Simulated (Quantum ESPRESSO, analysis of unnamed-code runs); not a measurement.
# MgS (Fm-3m):H_S (+1), modes by finite differences (Quantum ESPRESSO)

Aim: the highest vibrational modes at H_S in MgS (Fm-3m), charge +1, from forces under small displacements. Model: a cell of 54 host atoms with 1 S taken out and 1 H put in.

Program: Quantum ESPRESSO 7.5. Level of theory: Quantum ESPRESSO plane-wave DFT, PBEsol, GBRV 1.5 PBEsol potentials; relaxation and finite-displacement force constants of a defect supercell. Results are calculated unless marked as measured.

**1. Set-up**

The cell holds 54 atoms: 27 Mg, 26 S and 1 H. Its edges and angles: a = 10.987 Å, b = 10.987 Å, c = 10.987 Å, α = 60.0°, β = 60.0°, γ = 60.0°. It derives from MgS. Nearest the centre at fractional (0.500, 0.500, 0.500): H28 at 0.03 Å, Mg29 at 2.55 Å, Mg33 at 2.59 Å, Mg51 at 2.59 Å, Mg35 at 2.59 Å, Mg45 at 2.60 Å, Mg47 at 2.61 Å, S32 at 3.64 Å. The cell carries charge +1.

The host's cell was relaxed beforehand at this level; the supercell's shortest repeat is 11.0 Å, and it is sampled at the zone centre.

**2. Relaxation**

Harmonic modes want a structure without forces; the start is slightly displaced and has no symmetry.

pw.in reads:

```
&CONTROL
  calculation = 'relax'
  prefix = 'pwscf'
  outdir = './tmp'
  pseudo_dir = './pseudo'
  tprnfor = .true.
  disk_io = 'low'
  nstep = 90
  forc_conv_thr = 0.00047
  etot_conv_thr = 0.0001
/
&SYSTEM
  ibrav = 0
  nat = 54
  ntyp = 3
  ecutwfc = 45
  ecutrho = 360
  nbnd = 221
  occupations = 'smearing'
  smearing = 'fd'
  degauss = 0.00073499
  tot_charge = 1
  nosym = .true.
/
&ELECTRONS
  conv_thr = 5d-08
  electron_maxstep = 100
  mixing_beta = 0.5
/
&IONS
  ion_dynamics = 'bfgs'
/
ATOMIC_SPECIES
Mg    24.3050 mg_pbesol_v1.4.uspp.F.UPF
S     32.0600 s_pbesol_v1.4.uspp.F.UPF
H      1.0080 h_pbesol_v1.4.uspp.F.UPF
CELL_PARAMETERS bohr
   0.0000000000   14.6814310133   14.6814310133
  14.6814310133    0.0000000000   14.6814310133
  14.6814310133   14.6814310133    0.0000000000
ATOMIC_POSITIONS bohr
Mg    -0.0051577331   -0.0053379213   -0.0534823363
S      4.8906978358    4.9437371404    4.8965558677
Mg     4.9133857235    4.9041770232    0.0309276705
S      9.7572157425    9.8010811267    4.9304384159
Mg     9.7610415759    9.7509987662   -0.0274735602
S     14.6870412760   14.7423094980    4.8568959510
Mg     4.9078545676   -0.0356914983    4.8682779165
S      9.7868515817    4.8800642045    9.8002567307
Mg     9.8288571309    4.8848185802    4.8911696260
S     14.6822455659    9.7794392013    9.7959883590
Mg    14.6658080428    9.7837598851    4.8930613682
S     19.6083269915   14.6962336284    9.7718534102
Mg     9.7654028000   -0.0137268307    9.7958546892
S     14.6752026389    4.8596590534   14.7060913751
Mg    14.7084867317    4.9030685604    9.7986970245
S     19.5960037456    9.7482793868   14.6873718447
Mg    19.5704088869    9.7869391369    9.7856881982
S     24.4521117377   14.7212018836   14.7168618394
Mg    -0.0132585226    4.8660834850    4.8906286089
S      4.8455729372    9.8267844672    9.7726508398
Mg     4.8435671203    9.7810840880    4.9016517590
S      9.7686441204   14.6982790396    9.8198515498
Mg     9.8225165588   14.7108786640    4.8927008392
S     14.6865618003   19.5684097277    9.7441474849
Mg     4.8886695188    4.8468359985    9.7842875349
S      9.7599196654    9.7956333448   14.7407381221
Mg     9.8221391222    9.7759568441    9.7853599390
H     14.6503074027   14.7080809476   14.6336275786
Mg    14.7124974586   14.6820773675    9.8632989054
S     19.5100124694   19.5952109978   14.6592809873
Mg     9.8158531651    4.8698726442   14.7085695693
S     14.6716982489    9.8286624336   19.5569391563
Mg    14.7141261833    9.7952448005   14.6547431901
S     19.5772568375   14.6893763750   19.6100026886
Mg    19.5846390634   14.6857357763   14.6503922771
S     24.4649755920   19.5605412868   19.6051143849
Mg    -0.0040665142    9.7834342748    9.8277721678
S      4.9005908228   14.6777942877   14.6878479571
Mg     4.9168340620   14.6802130770    9.8271195631
S      9.8222520212   19.5852440178   14.6849714610
Mg     9.8076046317   19.5926015018    9.8536817360
S     14.6396441540   24.4708794838   14.6880726288
Mg     4.8917941466    9.7417733853   14.6697249668
S      9.7714895975   14.6446894086   19.5834878853
Mg     9.7765558428   14.6957807417   14.6507665026
S     14.7254994922   19.5871363957   19.5765355901
Mg    14.6647171603   19.6041418749   14.7002479616
S     19.5879740550   24.4785603404   19.5199000709
Mg     9.7418727210    9.7933530192   19.5666500292
S     14.6802408827   14.6470439714   24.4466965185
Mg    14.6467041984   14.6623092619   19.5686069050
S     19.5886465905   19.5958249311   24.4662392929
Mg    19.5916135916   19.6091165835   19.5878696419
S     24.5043519401   24.4370020278   24.4089058750
K_POINTS gamma
```

On the command line:

```sh
OMP_NUM_THREADS=1 mpirun -n 4 pw.x -in pw.in > pw.out
```

The program printed:

```text
[shortened: banners, details of potentials and solvers, and blank lines are left out]
     gamma-point specific algorithms are used
     one sub-group per band group will be used
     scalapack distributed-memory algorithm (size of sub-group:  2*  2 procs)
     bravais-lattice index     =            0
     lattice parameter (alat)  =      20.7627  a.u.
     unit-cell volume          =    6329.0010 (a.u.)^3
     number of atoms/cell      =           54
     number of atomic types    =            3
     number of electrons       =       426.00
     number of Kohn-Sham states=          221
     kinetic-energy cutoff     =      45.0000  Ry
     charge density cutoff     =     360.0000  Ry
     scf convergence threshold =      5.0E-08
     mixing beta               =       0.5000
     number of iterations used =            8  plain     mixing
     energy convergence thresh.=      1.0E-04
     force convergence thresh. =      4.7E-04
     Exchange-correlation= SLA  PW   PSX  PSC
                           (   1   4  10   8   0   0   0)
     nstep                     =           90
     crystal axes: (cart. coord. in units of alat)
               a(1) = (   0.000000   0.707107   0.707107 )
               a(2) = (   0.707107   0.000000   0.707107 )
               a(3) = (   0.707107   0.707107   0.000000 )
     PseudoPot. # 1 for Mg read from file:
     mg_pbesol_v1.4.uspp.F.UPF
     Pseudo is Ultrasoft, Zval = 10.0
[...]
PseudoPot. # 2 for S  read from file:
     s_pbesol_v1.4.uspp.F.UPF
     Pseudo is Ultrasoft + core correction, Zval =  6.0
[...]
PseudoPot. # 3 for H  read from file:
     h_pbesol_v1.4.uspp.F.UPF
     Pseudo is Ultrasoft, Zval =  1.0
     atomic species   valence    mass     pseudopotential
     Mg               10.00    24.30500     Mg( 1.00)
     S                 6.00    32.06000     S ( 1.00)
     H                 1.00     1.00800     H ( 1.00)
     No symmetry found
     site n.     atom                  positions (alat units)
         1        Mg     tau(   1) = (  -0.0002484  -0.0002571  -0.0025759  )
         2        S      tau(   2) = (   0.2355524   0.2381069   0.2358345  )
         3        Mg     tau(   3) = (   0.2366451   0.2362016   0.0014896  )
         4        S      tau(   4) = (   0.4699401   0.4720528   0.2374664  )
[...]
number of k points=     1  Fermi-Dirac smearing, width (Ry)=  0.0007
                       cart. coord. in units 2pi/alat
        k(    1) = (   0.0000000   0.0000000   0.0000000), wk =   2.0000000
     Dense  grid:   365191 G-vectors     FFT dimensions: ( 125, 125, 125)
     Smooth grid:   129154 G-vectors     FFT dimensions: (  90,  90,  90)
     starting charge     418.8929, renormalised to     426.0000
     Self-consistent Calculation
     iteration #  1     ecut=    45.00 Ry     beta= 0.50
     total energy              =   -4008.42422752 Ry
     estimated scf accuracy    <       4.54080873 Ry
     iteration #  2     ecut=    45.00 Ry     beta= 0.50
     total energy              =   -4009.36963533 Ry
     estimated scf accuracy    <       0.25313016 Ry
     iteration #  3     ecut=    45.00 Ry     beta= 0.50
     total energy              =   -4009.38787433 Ry
     estimated scf accuracy    <       0.05651674 Ry
[...]
estimated scf accuracy    <       0.00000099 Ry
[... 108 further cycles ...]
     iteration #  4     ecut=    45.00 Ry     beta= 0.50
     total energy              =   -4009.41701377 Ry
     estimated scf accuracy    <       0.00000002 Ry
     iteration #  5     ecut=    45.00 Ry     beta= 0.50
     total energy              =   -4009.41701378 Ry
     estimated scf accuracy    <          1.0E-09 Ry
     iteration #  6     ecut=    45.00 Ry     beta= 0.50
     End of self-consistent calculation
          k = 0.0000 0.0000 0.0000 ( 16156 PWs)   bands (ev):
   -68.3420 -68.3397 -68.3395 -68.3394 -68.3392 -68.3390 -68.2516 -68.2513
   -68.2509 -68.2503 -68.2502 -68.2500 -68.2500 -68.2500 -68.2499 -68.2496
   -68.2479 -68.2479 -68.2034 -68.2033 -68.2032 -68.2030 -68.2028 -68.2028
   -68.2026 -68.2019 -68.1589 -35.3188 -35.3161 -35.3155 -35.3152 -35.3145
[...]
the Fermi energy is     8.0660 ev
!    total energy              =   -4009.41701378 Ry
     estimated scf accuracy    <          4.2E-10 Ry
     smearing contrib. (-TS)   =       0.00000000 Ry
     internal energy E=F+TS    =   -4009.41701378 Ry
     The total energy is F=E-TS. E is the sum of the following terms:
     one-electron contribution =   -2681.86077274 Ry
     hartree contribution      =    1385.33239350 Ry
     xc contribution           =    -669.95154232 Ry
     ewald contribution        =   -2042.93709222 Ry
     convergence has been achieved in   6 iterations
     Forces acting on atoms (cartesian axes, Ry/au):
     atom    1 type  1   force =    -0.00000741   -0.00000346    0.00010962
     atom    2 type  2   force =    -0.00013080   -0.00006852   -0.00005918
     atom    3 type  1   force =    -0.00002078    0.00016716   -0.00008882
     atom    4 type  2   force =     0.00006051    0.00001447   -0.00017918
[...]
Total force =     0.001671     Total SCF correction =     0.000091
     Energy error            =      9.8E-06 Ry
     Gradient error          =      4.7E-04 Ry/Bohr
     number of scf cycles    =  16
     number of bfgs steps    =  15
     energy             old  =   -4009.4170040183 Ry
     energy             new  =   -4009.4170137768 Ry
     CASE: energy            _new < energy            _old
     new trust radius        =       0.0031585295 bohr
     new conv_thr            =       0.0000000005 Ry
ATOMIC_POSITIONS (bohr)
Mg               0.0015585309       -0.0011273438        0.0078755612
S                4.8893916169        4.8912154654        4.8902844586
Mg               4.8852498506        4.8828837842        0.0016458423
S                9.7903407551        9.7946303509        4.8917207257
[...]
Self-consistent Calculation
     iteration #  1     ecut=    45.00 Ry     beta= 0.50
     total energy              =   -4009.41701975 Ry
     estimated scf accuracy    <       0.00000622 Ry
     iteration #  2     ecut=    45.00 Ry     beta= 0.50
     total energy              =   -4009.41702096 Ry
     estimated scf accuracy    <       0.00000169 Ry
     iteration #  3     ecut=    45.00 Ry     beta= 0.50
     total energy              =   -4009.41702132 Ry
     estimated scf accuracy    <       0.00000015 Ry
[...]
estimated scf accuracy    <       0.00000004 Ry
     iteration #  5     ecut=    45.00 Ry     beta= 0.50
     total energy              =   -4009.41702134 Ry
     estimated scf accuracy    <          2.8E-09 Ry
     iteration #  6     ecut=    45.00 Ry     beta= 0.50
     total energy              =   -4009.41702134 Ry
     estimated scf accuracy    <          1.3E-09 Ry
     iteration #  7     ecut=    45.00 Ry     beta= 0.50
     End of self-consistent calculation
          k = 0.0000 0.0000 0.0000 ( 16156 PWs)   bands (ev):
   -68.3419 -68.3404 -68.3402 -68.3402 -68.3401 -68.3401 -68.2504 -68.2503
   -68.2500 -68.2499 -68.2498 -68.2495 -68.2493 -68.2491 -68.2490 -68.2489
   -68.2487 -68.2479 -68.2043 -68.2040 -68.2039 -68.2038 -68.2037 -68.2037
   -68.2032 -68.2029 -68.1554 -35.3187 -35.3168 -35.3162 -35.3161 -35.3154
[...]
the Fermi energy is     8.0656 ev
!    total energy              =   -4009.41702134 Ry
     estimated scf accuracy    <          5.1E-11 Ry
     smearing contrib. (-TS)   =       0.00000000 Ry
     internal energy E=F+TS    =   -4009.41702134 Ry
     The total energy is F=E-TS. E is the sum of the following terms:
     one-electron contribution =   -2681.80675204 Ry
     hartree contribution      =    1385.30603869 Ry
     xc contribution           =    -669.95111258 Ry
     ewald contribution        =   -2042.96519542 Ry
     convergence has been achieved in   7 iterations
     Forces acting on atoms (cartesian axes, Ry/au):
     atom    1 type  1   force =    -0.00007407    0.00004283    0.00007740
     atom    2 type  2   force =    -0.00000175   -0.00003826    0.00001622
     atom    3 type  1   force =    -0.00004942    0.00012578   -0.00002356
     atom    4 type  2   force =    -0.00001164   -0.00011545   -0.00007879
[...]
Total force =     0.001198     Total SCF correction =     0.000026
     Energy error            =      7.6E-06 Ry
     Gradient error          =      2.8E-04 Ry/Bohr
     bfgs converged in  17 scf cycles and  16 bfgs steps
     (criteria: energy <  1.0E-04 Ry, force <  4.7E-04 Ry/Bohr)
     End of BFGS Geometry Optimization
     Final energy             =   -4009.4170213446 Ry
Begin final coordinates
ATOMIC_POSITIONS (bohr)
Mg               0.0015585309       -0.0011273438        0.0078755612
S                4.8893916169        4.8912154654        4.8902844586
Mg               4.8852498506        4.8828837842        0.0016458423
S                9.7903407551        9.7946303509        4.8917207257
[...]
End final coordinates
   JOB DONE.
```

It took 11 min on 4 MPI ranks of Arm Neoverse V2, shared host; peak memory 2.4 GiB.

Relaxation path:

```tsv
step	energy less that of the first step (eV)
0	0.0000
1	-0.1143
2	-0.2012
3	-0.2741
4	-0.2972
5	-0.3025
6	-0.3088
7	-0.3139
8	-0.3147
9	-0.3156
10	-0.3165
11	-0.3168
12	-0.3170
13	-0.3171
14	-0.3172
15	-0.3173
16	-0.3174
```

The atoms that moved most (Å):

```tsv
atom	dx	dy	dz	length
Mg29	-0.016	0.000	-0.094	0.095
Mg51	0.017	0.012	0.074	0.077
Mg33	-0.019	-0.071	0.013	0.074
S16	-0.040	0.050	-0.004	0.064
Mg35	0.061	-0.002	0.015	0.063
Mg45	-0.057	-0.007	0.016	0.059
S12	-0.043	-0.007	0.035	0.056
S34	-0.031	-0.003	-0.047	0.056
```

From the first step to the last the energy fell by 0.317 eV, and the largest move was 0.10 Å (Mg29).

**3. Displaced atoms**

Forces at +u and −u give one row of force constants by a central difference; the threshold is tighter, since small differences of forces are read.

7 atoms, the light atom and those nearest to it (H28, Mg29, Mg33, Mg35, Mg45, Mg47 and Mg51) are moved by ±0.015 Å along x, y and z, one at a time: 42 runs. The first:

pw.in reads:

```
&CONTROL
  calculation = 'scf'
  prefix = 'pwscf'
  outdir = './tmp'
  pseudo_dir = './pseudo'
  tprnfor = .true.
  disk_io = 'low'
/
&SYSTEM
  ibrav = 0
  nat = 54
  ntyp = 3
  ecutwfc = 45
  ecutrho = 360
  nbnd = 221
  occupations = 'smearing'
  smearing = 'fd'
  degauss = 0.00073499
  tot_charge = 1
  nosym = .true.
/
&ELECTRONS
  conv_thr = 1d-09
  electron_maxstep = 100
  mixing_beta = 0.5
  startingpot = 'file'
  startingwfc = 'file'
/
ATOMIC_SPECIES
Mg    24.3050 mg_pbesol_v1.4.uspp.F.UPF
S     32.0600 s_pbesol_v1.4.uspp.F.UPF
H      1.0080 h_pbesol_v1.4.uspp.F.UPF
CELL_PARAMETERS bohr
   0.0000000000   14.6814310133   14.6814310133
  14.6814310133    0.0000000000   14.6814310133
  14.6814310133   14.6814310133    0.0000000000
ATOMIC_POSITIONS bohr
Mg     0.0015585309   -0.0011273438    0.0078755612
S      4.8893916169    4.8912154654    4.8902844586
[... 25 atom lines left out ...]
H     14.6984876488   14.6913056488   14.6405691985
Mg    14.6821829451   14.6823895106    9.6855031776
[... 3 atom lines left out ...]
Mg    14.6778956602    9.6614667201   14.6792153338
[... 1 atom line left out ...]
Mg    19.6995677653   14.6820875074   14.6788352002
[... 9 atom lines left out ...]
Mg     9.6696565012   14.6823330514   14.6810298182
[... 1 atom line left out ...]
Mg    14.6802687834   19.6945993808   14.6819589206
[... 6 atom lines left out ...]
S     24.4729078237   24.4740289655   24.4751574816
K_POINTS gamma
```

The program printed:

```text
[shortened: banners, details of potentials and solvers, and blank lines are left out]
[banner, memory and clock lines left out]
     gamma-point specific algorithms are used
     one sub-group per band group will be used
     bravais-lattice index     =            0
     lattice parameter (alat)  =      20.7627  a.u.
     unit-cell volume          =    6329.0010 (a.u.)^3
     number of atoms/cell      =           54
     number of atomic types    =            3
     number of electrons       =       426.00
     number of Kohn-Sham states=          221
     kinetic-energy cutoff     =      45.0000  Ry
     charge density cutoff     =     360.0000  Ry
     scf convergence threshold =      1.0E-09
     mixing beta               =       0.5000
     number of iterations used =            8  plain     mixing
     Exchange-correlation= SLA  PW   PSX  PSC
                           (   1   4  10   8   0   0   0)
     crystal axes: (cart. coord. in units of alat)
[...]
The initial density is read from file :
     ./tmp/pwscf.save/charge-density
     Self-consistent Calculation
     iteration #  1     ecut=    45.00 Ry     beta= 0.50
     total energy              =   -4009.41695345 Ry
     estimated scf accuracy    <       0.00042003 Ry
     iteration #  2     ecut=    45.00 Ry     beta= 0.50
[...]
total energy              =   -4009.41701490 Ry
     estimated scf accuracy    <          4.0E-09 Ry
     iteration #  8     ecut=    45.00 Ry     beta= 0.50
[...]
k = 0.0000 0.0000 0.0000 ( 16156 PWs)   bands (ev):
   -68.3458 -68.3419 -68.3403 -68.3402 -68.3401 -68.3346 -68.2503 -68.2503
[...]
the Fermi energy is     8.0653 ev
!    total energy              =   -4009.41701490 Ry
     estimated scf accuracy    <          7.7E-10 Ry
[...]
convergence has been achieved in   8 iterations
     Forces acting on atoms (cartesian axes, Ry/au):
     atom    1 type  1   force =    -0.00009964    0.00004302    0.00007694
[...]
Total force =     0.001575     Total SCF correction =     0.000108
```

Elapsed: 38 s, on 4 MPI ranks; peak memory 2 GiB; 2.5 min of CPU time.

Force on H28 when it is itself moved (eV/Å):

```tsv
move	Fx	Fy	Fz
−x	0.0132	0.0000	0.0031
+x	-0.0122	0.0001	0.0030
−y	0.0005	0.0128	0.0030
+y	0.0005	-0.0127	0.0031
−z	0.0005	0.0000	0.0158
+z	0.0005	0.0001	-0.0097
```

The 42 runs took 35 min together.

**4. The modes**

The force constants among the moved atoms are symmetrised, corrected on the diagonal by the sum over all atoms, weighted by the masses and diagonalised.

Frequencies (cm⁻¹): 143, 143, 143, 177, 177, 215, 215, 215, 238, 238, 238, 241, 242, 242, 265, 280, 280, 280, 496, 496, 497.

The highest, neighbours within 1.3 cm⁻¹ together:

```tsv
mode (cm⁻¹)	modes	mostly on	share
497	3	H28	0.92
280	3	6 Mg atoms	1.00
265	1	6 Mg atoms	1.00
242	3	6 Mg atoms	0.99
```

With one mass changed (modes that lie mostly on that atom and can be followed):

```tsv
atom	new mass (u)	mode (cm⁻¹)	with the new mass (cm⁻¹)	old over new
H28	2.014	497	367	1.353
H28	2.014	496	367	1.353
H28	2.014	496	367	1.353
```

**5. Summary of results**

| Item | Value |
| --- | --- |
| atoms displaced | 7 |
| highest modes | 497 (3 modes), 280 (3 modes), 265, 242 (3 modes) cm⁻¹ |
| highest mode lies on | H28, share 0.92 |

What this shows: The highest mode lies at 497 cm⁻¹, with a share of 0.92 on H28. In the relaxed cell the nearest neighbours of H28 are Mg29 at 2.62 Å, Mg45 at 2.65 Å and Mg47 at 2.65 Å. A mass of 2.01 u on H28 moves the 497 cm⁻¹ mode to 367 cm⁻¹, a ratio of 1.353 against 1.414 for the atom alone on a fixed wall. The host's spectrum isn't part of this session; modes inside it are discrete here only because the other atoms are held. The runs told in this session's steps took 45 min of wall time together, on 4 MPI ranks. Limits: harmonic modes at zero temperature, one cell at the zone centre, and PBEsol's own bond lengths, which move frequencies by a few per cent; hydrogen in a bridge or a short hydrogen bond is strongly anharmonic, and modes on the outer displaced atoms depend on the cut.

[Logs are printed without paths, hosts, clocks, repeated set-up lines and the standing remarks that a program may print on its own settings, such as how far it seeks lower states.]

[Hosts, paths, dates, database ids (printed as entryN), source tags and the programs' standing remarks are cut or masked in the printed files.]
